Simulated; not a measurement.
# Br_C (+1) in a 108-atom cell of SiC (P6_3mc)

How does the lattice of SiC (P6_3mc) respond to Br_C at charge +1, and which states lie at the filling edge? The model is a cell of 108 host atoms with 1 C taken out and 1 Br put in.

Method: plane-wave PAW DFT, r2SCAN; relaxation and single points of a defect supercell at fixed charge in a uniform background.

## Step 1: The starting structure

The cell holds 108 atoms: 54 Si, 53 C and 1 Br. Cell: a = 9.236 Å, b = 9.236 Å, c = 15.108 Å, α = 90.0°, β = 90.0°, γ = 120.0°. It derives from SiC (space group P6_3mc). Nearest the centre at fractional (0.556, 0.444, 0.542): Br59 at 0.00 Å, Si89 at 1.89 Å, Si53 at 1.89 Å, Si101 at 1.89 Å, Si51 at 1.89 Å, C23 at 3.08 Å, C47 at 3.08 Å, C11 at 3.08 Å. The cell carries charge +1.

The host's dielectric constants go in as inputs: (7.09, 7.09, 7.35) for the electrons alone, (10.43, 10.43, 10.95) with the ions, computed on the host (DFPT, PBEsol, on the r2SCAN cell), and a cell off the functional's own equilibrium shifts the ionic part.

The cell's shortest repeat is 9.2 Å.

The run is spin-polarised, with the moment locked to 2 μB.

## Step 2: Relaxing the atoms, r2SCAN

Random displacements of about 0.05 Å break the site symmetry at the start, so that the relaxation can reach a distorted minimum if there is one. Forces are taken at one point at (¼, ¼, ¼). The cell holds 1 electron fewer than the neutral one, with a uniform background that keeps it neutral on the whole. The moment is locked at 2 μB to get this spin state; other moments, where tried, are runs of their own.

File qp1_M2.relax/input.yaml:

```yaml
crystal:
  lattice:
    - [9.23599493, 0.0, 0.0]
    - [-4.61799746, 7.99860624, 0.0]
    - [0.0, 0.0, 15.1078644]
  atoms:
    - { symbol: Si, position: [0.11111111, 0.22222222, 0.8329854] }
    - { symbol: Si, position: [0.22222222, 0.11111111, 0.3329854] }
    - { symbol: Si, position: [0.22222222, 0.11111111, 0.66650102] }
[... 1 atom line left out ...]
    - { symbol: Si, position: [0.0, 0.0, 0.49972248] }
[... 3 atom lines left out ...]
    - { symbol: C, position: [0.11111111, 0.22222222, 0.70799668] }
[... 1 atom line left out ...]
    - { symbol: C, position: [0.22222222, 0.11111111, 0.54152848] }
[... 2 atom lines left out ...]
    - { symbol: Si, position: [0.22222222, 0.44444444, 0.3329854] }
    - { symbol: Si, position: [0.22222222, 0.44444444, 0.66650102] }
[... 1 atom line left out ...]
    - { symbol: Si, position: [0.0, 0.33333333, 0.49972248] }
[... 5 atom lines left out ...]
    - { symbol: C, position: [0.22222222, 0.44444444, 0.54152848] }
[... 5 atom lines left out ...]
    - { symbol: Si, position: [0.0, 0.66666667, 0.49972248] }
[... 2 atom lines left out ...]
    - { symbol: C, position: [0.0, 0.66666667, 0.37436694] }
[... 4 atom lines left out ...]
    - { symbol: Si, position: [0.44444444, 0.22222222, 0.8329854] }
    - { symbol: Si, position: [0.55555556, 0.11111111, 0.3329854] }
    - { symbol: Si, position: [0.55555556, 0.11111111, 0.66650102] }
[... 1 atom line left out ...]
    - { symbol: Si, position: [0.33333333, 0.0, 0.49972248] }
[... 2 atom lines left out ...]
    - { symbol: C, position: [0.33333333, 0.0, 0.37436694] }
    - { symbol: C, position: [0.44444444, 0.22222222, 0.70799668] }
[... 1 atom line left out ...]
    - { symbol: C, position: [0.55555556, 0.11111111, 0.54152848] }
[... 1 atom line left out ...]
    - { symbol: Si, position: [0.44444444, 0.55555556, 0.8329854] }
    - { symbol: Si, position: [0.55555556, 0.44444444, 0.3329854] }
    - { symbol: Si, position: [0.55555556, 0.44444444, 0.66650102] }
[... 1 atom line left out ...]
    - { symbol: Si, position: [0.33333333, 0.33333333, 0.49972248] }
[... 2 atom lines left out ...]
    - { symbol: C, position: [0.33333333, 0.33333333, 0.37436694] }
    - { symbol: C, position: [0.44444444, 0.55555556, 0.70799668] }
[... 1 atom line left out ...]
    - { symbol: Br, position: [0.55555556, 0.44444444, 0.54152848] }
[... 2 atom lines left out ...]
    - { symbol: Si, position: [0.55555556, 0.77777778, 0.3329854] }
    - { symbol: Si, position: [0.55555556, 0.77777778, 0.66650102] }
[... 1 atom line left out ...]
    - { symbol: Si, position: [0.33333333, 0.66666667, 0.49972248] }
[... 2 atom lines left out ...]
    - { symbol: C, position: [0.33333333, 0.66666667, 0.37436694] }
[... 2 atom lines left out ...]
    - { symbol: C, position: [0.55555556, 0.77777778, 0.54152848] }
[... 5 atom lines left out ...]
    - { symbol: Si, position: [0.66666667, 0.0, 0.49972248] }
[... 3 atom lines left out ...]
    - { symbol: C, position: [0.77777778, 0.22222222, 0.70799668] }
[... 3 atom lines left out ...]
    - { symbol: Si, position: [0.77777778, 0.55555556, 0.8329854] }
    - { symbol: Si, position: [0.88888889, 0.44444444, 0.3329854] }
    - { symbol: Si, position: [0.88888889, 0.44444444, 0.66650102] }
[... 1 atom line left out ...]
    - { symbol: Si, position: [0.66666667, 0.33333333, 0.49972248] }
[... 2 atom lines left out ...]
    - { symbol: C, position: [0.66666667, 0.33333333, 0.37436694] }
    - { symbol: C, position: [0.77777778, 0.55555556, 0.70799668] }
[... 1 atom line left out ...]
    - { symbol: C, position: [0.88888889, 0.44444444, 0.54152848] }
[... 2 atom lines left out ...]
    - { symbol: Si, position: [0.88888889, 0.77777778, 0.3329854] }
    - { symbol: Si, position: [0.88888889, 0.77777778, 0.66650102] }
[... 1 atom line left out ...]
    - { symbol: Si, position: [0.66666667, 0.66666667, 0.49972248] }
[... 2 atom lines left out ...]
    - { symbol: C, position: [0.66666667, 0.66666667, 0.37436694] }
    - { symbol: C, position: [0.77777778, 0.88888889, 0.70799668] }
[... 1 atom line left out ...]
    - { symbol: C, position: [0.88888889, 0.77777778, 0.54152848] }
    - { symbol: C, position: [0.77777778, 0.88888889, 0.04152848] }
  host:
    repeats: [3, 3, 1]
    atoms:
      - { symbol: Si, position: [0.33333333, 0.66666667, 0.8329854] }
      - { symbol: Si, position: [0.66666667, 0.33333333, 0.3329854] }
      # ... 10 more atoms of the perfect host
total_charge: 1
basis:
  ecutwfc: 500
  xc_grid: 2
hamiltonian:
  xc: r2scan
  pseudopotentials: { kind: paw, paw: { folder: soft_1 } }
kpoints:
  mp_grid: { grid: [1, 1, 1], shift: [0.25, 0.25, 0.25] }
magnetization:
  spin_polarized: true
  initial_magnetization: 2
  spin_locking: { lock_magnetization: hard }
scf:
  occupations: { method: fixed }
  max_iter: 60
output:
  forces: true
  charged_corrections:
    epsilon: [7.09, 7.09, 7.35]
    static_epsilon: [10.43, 10.43, 10.95]
    defect_position: [0.555556, 0.444444, 0.541528]
relax:
  f_tol: 0.02
  max_steps: 80
  random_displacement: { amplitude: 0.05, seed: 749 }
checkpoint:
  write: "../qp1_M2.relax.run"
  compress: false
  write_wavefunctions: true
  write_every: 100000
```

Launch:

```bash
$ dft run input.yaml --threads 8 --pin off --max-ram 15073MiB --backend cpu --events-out ev --progress --plain --runs-dir out
```

Numbers of over 12 decimals in the logs are rounded to 6 here.

The program printed:

```text
[... repeated set-up lines and file paths are left out, and long positions are rounded to six places ...]
Warning: This run holds its total moment fixed (magnetization.spin_locking.lock_magnetization: hard) and mixes its density by anderson or broyden (scf.mixing.algorithm, typed or taken by auto). [...]
Engine: dft, aarch64-unknown-linux-gnu
Pseudopotentials: kind: paw
Pseudopotential: Si, paw, valence charge 4, recommended cutoff 500 eV (meta_gga), soft_1/Si.paw
Pseudopotential: C, paw, valence charge 4, recommended cutoff 500 eV (meta_gga), soft_1/C.paw
Pseudopotential: Br, paw, valence charge 7, recommended cutoff 500 eV (meta_gga), soft_1/Br.paw
Functional definition: r2SCAN
  parameter k0 = 0.174
  parameter k1 = 0.065
  parameter a1 = 4.9479
  exchange = r2scan_x(k0 = k0, k1 = k1, a1 = a1)
  correlation = r2scan_c
Crystal: 108 atoms, lattice volume = 1116.095 Å³
Basis set: ecut = 500 eV, 28399 PW (Γ), exchange–correlation on 144×144×240 points (8 copies of the dense FFT grid, shifted against one another)
Bands: 326, of which v1, the nominal top of the filled ones, is band 217 counted from 1 (216 counted from 0)
Symmetry: 1 space group operations
k-points: 1
Non-local potential: Si, projectors of the file, l = 0: 2, l = 1: 2, l = 2: 1
Non-local potential: C, projectors of the file, l = 0: 2, l = 1: 2, l = 2: 1
Non-local potential: Br, projectors of the file, l = 0: 2, l = 1: 2, l = 2: 2
PAW form: soft (Blöchl's): semilocal exchange-correlation on the pseudo side does not see the compensation charge
PAW frozen core: Si, regenerated for the run's functional (the file was generated under x = pbe(κ = 0.804, μ = 0.219515), c = pbe(β = 0.066725))
PAW frozen core: C, regenerated for the run's functional (the file was generated under x = pbe(κ = 0.804, μ = 0.219515), c = pbe(β = 0.066725))
PAW frozen core: Br, regenerated for the run's functional (the file was generated under x = pbe(κ = 0.804, μ = 0.219515), c = pbe(β = 0.066725))
PAW one-centre angular grid: Si, 302 points (default); XC on 160 Gauss nodes
PAW one-centre angular grid: C, 302 points (default); XC on 219 of its mesh's 2255 points in the sphere
PAW one-centre angular grid: Br, 302 points (default); XC on 160 Gauss nodes
Initial density: superposition of atomic densities (chi_scale 0.1, normalization cell, long waves kept (reshape's long-wave potential 0.42 eV rms))
Starting moments: Σ|m| = 2 μB on 108 of 108 sites
Initial wavefunctions: pseudopotential atomic-orbital guess
Functional: x = r2scan, c = r2scan; τ floored in thin density (d = 2e-4 eV/Å³)
SCF iter   1: F=—  HF=-50751.417755 eV  |F-HF|=—  |Δ(HF+E_count)|=         —  Δρ=7.38e-2 (↑7.28e-2 ↓7.38e-2)  dr2=3.51e2  dr2_τ=7.56e0  dr2_m=1.68e-2  M=2.000 μB ∫|m|=2.001 μB  β_m=1.20  ethr=3.10e-3  ⟨swp⟩=5.0  Hψ=2222  notcnv=0  defer=210
preconditioner: auto → Resta (q_TF=auto, 2.331 Å⁻¹)  ε∞=3.8  [insulator: Δε(μ)=0.436 eV  Ē_g=13.802 eV  n_scr=244 (ndim 8)  ℏωp=23.2 eV  f_vac=0.000  ε∞_Penn≈3.8]
spin=Collinear: Resta preconditioning applied to the charge; magnetization (m = ρ↑ − ρ↓) channel mixes plain (no charge-response kernel on spin).
SCF iter   2: F=—  HF=-50684.452314 eV  |F-HF|=—  |Δ(HF+E_count)|=    6.70e1  Δρ=4.27e-2 (↑4.22e-2 ↓4.27e-2)  dr2=1.08e2  dr2_τ=4.21e-1  dr2_m=4.62e-2  M=2.000 μB ∫|m|=2.264 μB  β_m=1.20  ethr=3.10e-3  ⟨swp⟩=4.0  Hψ=1127  notcnv=0  defer=213  κ⁻¹=1.0e0(r=1)
SCF iter   3: F=—  HF=-50664.421011 eV  |F-HF|=—  |Δ(HF+E_count)|=    2.00e1  Δρ=1.71e-2 (↑1.71e-2 ↓1.68e-2)  dr2=1.00e1  dr2_τ=4.33e-2  dr2_m=5.39e-2  M=2.000 μB ∫|m|=2.481 μB  β_m=1.20  ethr=3.10e-3  ⟨swp⟩=4.5  Hψ=1489  notcnv=0  defer=214  κ⁻¹=8.0e-2(r=2)
SCF iter   4: F=—  HF=-50665.246277 eV  |F-HF|=—  |Δ(HF+E_count)|=   8.25e-1  Δρ=1.13e-2 (↑1.12e-2 ↓1.13e-2)  dr2=3.77e0  dr2_τ=1.70e-2  dr2_m=5.80e-3  M=2.000 μB ∫|m|=2.154 μB  β_m=1.20  ethr=2.31e-3  ⟨swp⟩=4.0  Hψ=1001  notcnv=0  defer=213  κ⁻¹=5.6e-3(r=3)
SCF iter   5: F=—  HF=-50665.730982 eV  |F-HF|=—  |Δ(HF+E_count)|=   4.85e-1  Δρ=3.45e-3 (↑3.40e-3 ↓3.45e-3)  dr2=3.73e-1  dr2_τ=2.54e-3  dr2_m=1.52e-2  M=2.000 μB ∫|m|=2.159 μB  β_m=1.20  ethr=8.70e-4  ⟨swp⟩=5.0  Hψ=898  notcnv=0  defer=214  κ⁻¹=1.2e-3(r=4)
SCF iter   6: F=—  HF=-50665.823834 eV  |F-HF|=—  |Δ(HF+E_count)|=   9.29e-2  Δρ=1.55e-3 (↑1.55e-3 ↓1.52e-3)  dr2=1.02e-1  dr2_τ=4.77e-4  dr2_m=6.32e-4  M=2.000 μB ∫|m|=2.114 μB  β_m=1.20  ethr=8.59e-5  ⟨swp⟩=4.0  Hψ=1111  notcnv=0  defer=214  κ⁻¹=3.7e-4(r=5)
SCF iter   7: F=—  HF=-50665.831607 eV  |F-HF|=—  |Δ(HF+E_count)|=   7.77e-3  Δρ=5.66e-4 (↑5.50e-4 ↓5.66e-4)  dr2=9.61e-3  dr2_τ=1.08e-4  dr2_m=2.72e-4  M=2.000 μB ∫|m|=2.121 μB  β_m=1.20  ethr=2.36e-5  ⟨swp⟩=4.5  Hψ=895  notcnv=0  defer=214  κ⁻¹=6.7e-5(r=6)
SCF iter   8: F=—  HF=-50665.834149 eV  |F-HF|=—  |Δ(HF+E_count)|=   2.54e-3  Δρ=3.35e-4 (↑3.35e-4 ↓3.28e-4)  dr2=2.78e-3  dr2_τ=2.08e-5  dr2_m=1.13e-5  M=2.000 μB ∫|m|=2.108 μB  β_m=1.20  ethr=2.22e-6  ⟨swp⟩=3.5  Hψ=1094  notcnv=0  defer=214  κ⁻¹=4.3e-6(r=7)
SCF iter   9: F=—  HF=-50665.834951 eV  |F-HF|=—  |Δ(HF+E_count)|=   8.03e-4  Δρ=1.58e-4 (↑1.49e-4 ↓1.58e-4)  dr2=5.18e-4  dr2_τ=4.63e-6  dr2_m=1.17e-5  M=2.000 μB ∫|m|=2.109 μB  β_m=1.20  ethr=6.41e-7  ⟨swp⟩=2.5  Hψ=888  notcnv=0  defer=214  κ⁻¹=1.5e-6(r=8)
SCF iter  10: F=—  HF=-50665.835291 eV  |F-HF|=—  |Δ(HF+E_count)|=   3.40e-4  Δρ=3.82e-5 (↑3.70e-5 ↓3.82e-5)  dr2=5.85e-5  dr2_τ=2.82e-7  dr2_m=1.22e-6  M=2.000 μB ∫|m|=2.109 μB  β_m=1.20  ethr=1.19e-7  ⟨swp⟩=2.5  Hψ=882  notcnv=0  defer=214  κ⁻¹=6.3e-7(r=8)
SCF iter  11: F=—  HF=-50665.835308 eV  |F-HF|=—  |Δ(HF+E_count)|=   1.64e-5  Δρ=1.70e-5 (↑1.70e-5 ↓1.69e-5)  dr2=1.16e-5  dr2_τ=5.45e-8  dr2_m=2.05e-7  M=2.000 μB ∫|m|=2.109 μB  β_m=1.20  ethr=1.35e-8  ⟨swp⟩=2.5  Hψ=866  notcnv=0  defer=214  κ⁻¹=3.0e-6(r=8)
SCF iter  12: F=—  HF=-50665.835309 eV  |F-HF|=—  |Δ(HF+E_count)|=   1.07e-6  Δρ=8.38e-6 (↑8.02e-6 ↓8.38e-6)  dr2=2.12e-6  dr2_τ=1.52e-8  dr2_m=4.79e-8  M=2.000 μB ∫|m|=2.108 μB  β_m=1.20  ethr=2.30e-9  ⟨swp⟩=4.0  Hψ=1626  notcnv=0  κ⁻¹=7.0e-7(r=8)
SCF iter  13: F=-50665.835309 eV  HF=-50665.835309 eV  |F-HF|=1.86e-8  |Δ(HF+E_count)|=   8.96e-8  Δρ=5.16e-6 (↑5.16e-6 ↓5.15e-6)  dr2=8.27e-7  dr2_τ=5.31e-9  dr2_m=4.50e-9  M=2.000 μB ∫|m|=2.109 μB  ethr=4.89e-10  ⟨swp⟩=3.5  Hψ=1430  notcnv=0
SCF 1 converged in 13 iterations: F = -50665.835309 eV  dr2 = 8.27e-7
  greatest PAW one-centre occupation: 0.951 electrons in one spin orbital (limit 2), on the Br atom at site 58 (counted from 0), in its partial waves of l = 0
[...]
SCF iter   4: F=—  HF=-50680.837455 eV  |F-HF|=—  |Δ(HF+E_count)|=   5.16e-6  Δρ=4.25e-5 (↑4.25e-5 ↓3.84e-5)  dr2=6.06e-5  dr2_τ=2.82e-7  dr2_m=3.62e-6  M=2.000 μB ∫|m|=2.176 μB  β_m=1.20  ethr=1.31e-7  ⟨swp⟩=2.5  Hψ=857  notcnv=0  defer=214  κ⁻¹=1.5e-2(r=3)
SCF iter   5: F=—  HF=-50680.836969 eV  |F-HF|=—  |Δ(HF+E_count)|=   4.86e-4  Δρ=3.02e-5 (↑3.02e-5 ↓2.80e-5)  dr2=3.70e-5  dr2_τ=1.10e-7  dr2_m=4.41e-7  M=2.000 μB ∫|m|=2.175 μB  β_m=1.20  ethr=1.40e-8  ⟨swp⟩=2.0  Hψ=857  notcnv=0  defer=208  κ⁻¹=2.3e-3(r=4)
SCF iter   6: F=—  HF=-50680.836972 eV  |F-HF|=—  |Δ(HF+E_count)|=   3.46e-6  Δρ=1.09e-5 (↑1.08e-5 ↓1.09e-5)  dr2=3.14e-6  dr2_τ=2.10e-8  dr2_m=6.56e-8  M=2.000 μB ∫|m|=2.175 μB  β_m=1.20  ethr=8.52e-9  ⟨swp⟩=2.0  Hψ=813  notcnv=0  defer=208  κ⁻¹=1.1e-4(r=5)
SCF iter   7: F=—  HF=-50680.836973 eV  |F-HF|=—  |Δ(HF+E_count)|=   9.49e-7  Δρ=6.20e-6 (↑6.20e-6 ↓5.99e-6)  dr2=1.06e-6  dr2_τ=5.09e-9  dr2_m=3.07e-8  M=2.000 μB ∫|m|=2.175 μB  β_m=1.20  ethr=7.23e-10  ⟨swp⟩=2.5  Hψ=883  notcnv=0  defer=208  κ⁻¹=1.1e-4(r=6)
SCF iter   8: F=—  HF=-50680.836973 eV  |F-HF|=—  |Δ(HF+E_count)|=   5.08e-7  Δρ=1.29e-6 (↑1.29e-6 ↓1.21e-6)  dr2=6.72e-8  dr2_τ=3.59e-10  dr2_m=1.67e-9  M=2.000 μB ∫|m|=2.175 μB  β_m=1.20  ethr=2.30e-11  ⟨swp⟩=3.0  Hψ=2151  notcnv=0  κ⁻¹=1.4e-5(r=7)
SCF iter   9: F=-50680.836974 eV  HF=-50680.836973 eV  |F-HF|=9.94e-9  |Δ(HF+E_count)|=   2.27e-8  Δρ=7.12e-7 (↑7.12e-7 ↓7.11e-7)  dr2=1.57e-8  dr2_τ=1.03e-10  dr2_m=1.11e-10  M=2.000 μB ∫|m|=2.175 μB  ethr=1.55e-11  ⟨swp⟩=3.5  Hψ=1526  notcnv=0
SCF 19 converged in 9 iterations: F = -50680.836974 eV  dr2 = 1.57e-8
relax step  19: F+E_penalty+E_count = -50680.83697350 eV  Δ(F+E_penalty+E_count) = -9.913e-4 eV  max|allowed force component| = 1.427e-2 eV/Å  Δτ_max = 0.0118 Å  (9 SCF iters, accepted)
NSCF: frozen V_eff on 1 k-points
the band table was solved once a step of the walk had ended and its energy, with any forces and stress, was formed, with the checks that follow a solve (3405 applications of the Hamiltonian). They found nothing against the state; [...]
iter 1 solved again at ethr=3.63e-12 eV; its pass at ethr=3.10e-3 eV (dr2=1.57e-8 eV) is discarded
SCF iter   1: F=—  HF=-50680.836973 eV  |F-HF|=—  |Δ(HF+E_count)|=         —  Δρ=7.12e-7 (↑7.12e-7 ↓7.10e-7)  dr2=1.57e-8  dr2_τ=1.03e-10  dr2_m=1.11e-10  M=2.000 μB ∫|m|=2.175 μB  β_m=1.20  ethr=3.63e-12  ⟨swp⟩=1.0  Hψ=1810  notcnv=0
SCF iter   2: F=-50680.836974 eV  HF=-50680.836973 eV  |F-HF|=6.69e-9  |Δ(HF+E_count)|=   6.28e-9  Δρ=5.33e-7 (↑5.31e-7 ↓5.33e-7)  dr2=8.08e-9  dr2_τ=4.81e-11  dr2_m=5.22e-12  M=2.000 μB ∫|m|=2.175 μB  ethr=3.62e-12  ⟨swp⟩=2.5  Hψ=1096  notcnv=0
SCF 20 converged in 2 iterations: F = -50680.836974 eV  dr2 = 8.08e-9
NSCF: frozen V_eff on 1 k-points
the band table was solved once a step of the walk had ended and its energy, with any forces and stress, was formed, with the checks that follow a solve (2108 applications of the Hamiltonian). They found nothing against the state; [...]
SCF converged after 2 iterations
Stability not checked: this state was not tested for a lower state beside it, because the mixer in use, unlike msr1, does not test its closes by its own steps (another_mixer; see scf.mixing.algorithm and scf.lower_state_search)
Magnetization: 2.0000 μB (218.0000 up, 216.0000 down)
Absolute magnetization: 2.1794 μB (∫|ρ↑−ρ↓|, with the PAW one-centre terms)
Spin contamination: 0.0107 ħ² per cell (⟨S²⟩ above its minimum at these occupations)
Per-site moments (μB) at R_I (Å): [(0.000961555, 0.774475), (0.00310846, 0.769043), (0.00493877, 0.772933), [... 105 left out ...]
Free energy (F): -50680.836974 eV
Harris-Foulkes:  -50680.836973 eV  (|F-HF|=6.69e-9)
Internal energy: -50680.836974 eV  (E = F + TS)
E sigma→0 (E₀):  -50680.836974 eV
Fermi energy:    11.647391 (↑ 11.647391, ↓ 9.243866) eV
--- Per-component energies (eV) ---
  E_band       = 1409.364654
  E_kinetic    = 7267.460012
  E_local      = -5122.477352  (includes V_loc(G=0)·N_el)
  E_nonlocal   = 2410.702359
  E_hartree    = 1737.659356
  E_xc         = -5615.073456
  E_vxc        = -6417.833866  (∫ρ·V_xc dr)
  E_paw        = -35710.025425  (= ΣΔE_a)
  E_vpaw       = -502.133633  (= ΣTr[D̂ρ^β])
  E_aug_tail   = 0.000796  (compensation charges beyond the density's cutoff)
  E_vtau       = 298.327582  (kinetic-family band-sum trace: ∫τ·v_τ [+ j·A + Jᵃ·Aᵃ] dr)
  E_ewald      = -15643.484667
  E_core_change = -5.598597  (= ΣΔE_core)
  E_smearing   = -0.000000  (= −TS)
  E_closure    = 0.000000  (closes the sum)
  E_deformation_potential = 18.219463  (in the stress; not in F)
  Σ components = -50680.836974   (vs F -50680.836974, Δ=0.00e0)
--- Forces (eV/Å), atoms counted from 1 ---
  atom   1  Si    -0.00035053     0.00242258     0.00071177
  atom   2  Si     0.00112788     0.00019858    -0.00131669
  [... 8 atoms left out ...]
  atom  11  C      0.00273167    -0.00227581     0.00114660
  [... 11 atoms left out ...]
  atom  23  C     -0.00034509     0.00038618    -0.00003121
  [... 23 atoms left out ...]
  atom  47  C     -0.00024060    -0.00131030    -0.00098284
  [... 3 atoms left out ...]
  atom  51  Si     0.00157337     0.00031288    -0.01454198
  [... 1 atom left out ...]
  atom  53  Si    -0.01355300    -0.00350856    -0.00401175
  [... 5 atoms left out ...]
  atom  59  Br    -0.00060302    -0.00684095     0.00382915
  [... 11 atoms left out ...]
  atom  71  C      0.00179035    -0.00118229    -0.00047683
  [... 17 atoms left out ...]
  atom  89  Si    -0.00327216     0.00148571     0.00066310
  [... 11 atoms left out ...]
  atom 101  Si    -0.00055047    -0.01052975     0.00476511
  [... 5 atoms left out ...]
  atom 107  C     -0.00059855    -0.00433955     0.00083167
  [... 1 atom left out ...]
  max |Σ_I F_I| component: 2.88e-2 eV/Å
--- Charged-cell corrections in eV (Makov–Payne, q = +1.000 e, ε = [10.430, 10.430, 10.950]) ---
  F (periodic)     = -50680.836974  (uncorrected; the corrections below are reported, never added to it)
  E_corr1          = +0.166523  (monopole, q²α_M/2ε̄L, of the cell on which ε is isotropic)
  F Makov-Payne    = -50680.670451  (F + E_corr1; no measured alignment; for a localised charge, not one spread in a band: unchecked)
  no potential alignment in this run, which stands beside a crystal: run the host's input off dft write-host-input, and read the two finished runs by dft place-levels (neither reads a slab, a wire or a sheet, whose cell leaves a vacuum)
--- Band table (eV) ---
  k-point 0 ↑: bands = ["-9.0688", "-6.3347", "-6.0856", "-5.9011", [... 318 left out ...] "18.2567", "18.2951", "18.3162", "18.3376"]
  k-point 0 ↓: bands = ["-9.0185", "-6.2851", "-6.0522", "-5.8496", [... 318 left out ...] "18.2905", "18.3301", "18.3411", "18.3626"]
--- Relaxed structure (19 steps of the walk, 15 accepted, 0 SCFs on fresh bases) ---
  F+E_penalty+E_count = -50680.83697350 eV   max|allowed force component| = 1.427e-2 eV/Å
  atoms:
    - { symbol: Si, position: [0.111779, 0.221520, 0.833765] }
    - { symbol: Si, position: [0.220432, 0.109386, 0.329730] }
    [... 8 atoms left out ...]
    - { symbol: C, position: [0.221168, 0.105594, 0.543908] }
    [... 11 atoms left out ...]
    - { symbol: C, position: [0.220141, 0.447939, 0.543400] }
    [... 23 atoms left out ...]
    - { symbol: C, position: [0.550735, 0.105752, 0.543903] }
    [... 3 atoms left out ...]
    - { symbol: Si, position: [0.556475, 0.444647, 0.694064] }
    [... 1 atom left out ...]
    - { symbol: Si, position: [0.263997, 0.299404, 0.487235] }
    [... 5 atoms left out ...]
    - { symbol: Br, position: [0.551146, 0.438511, 0.541052] }
    [... 11 atoms left out ...]
    - { symbol: C, position: [0.555972, 0.780817, 0.541727] }
    [... 17 atoms left out ...]
    - { symbol: Si, position: [0.703449, 0.298070, 0.486433] }
    [... 11 atoms left out ...]
    - { symbol: Si, position: [0.689718, 0.711621, 0.491499] }
    [... 5 atoms left out ...]
    - { symbol: C, position: [0.893348, 0.780906, 0.542226] }
    [... 1 atom left out ...]
```

Run time: 14 min. Hardware: 8 threads of Arm Neoverse V1, shared host; peak memory 5.5 GiB; 1.8 h of CPU time.

[end of part 1 of 2]

[Logs are printed without paths, hosts, clocks, repeated set-up lines and the standing remarks that a program may print on its own settings, such as how far it seeks lower states.]

[Hosts, paths, dates, database ids (printed as entryN), source tags and the programs' standing remarks are cut or masked in the printed files.]

[A defect's name tells the site on which it was built; relaxed atoms can leave that site.]

[For some hosts the program warned that the k-mesh of the response run may be too coarse for force constants and the static dielectric constant; such warnings are not shown here.]
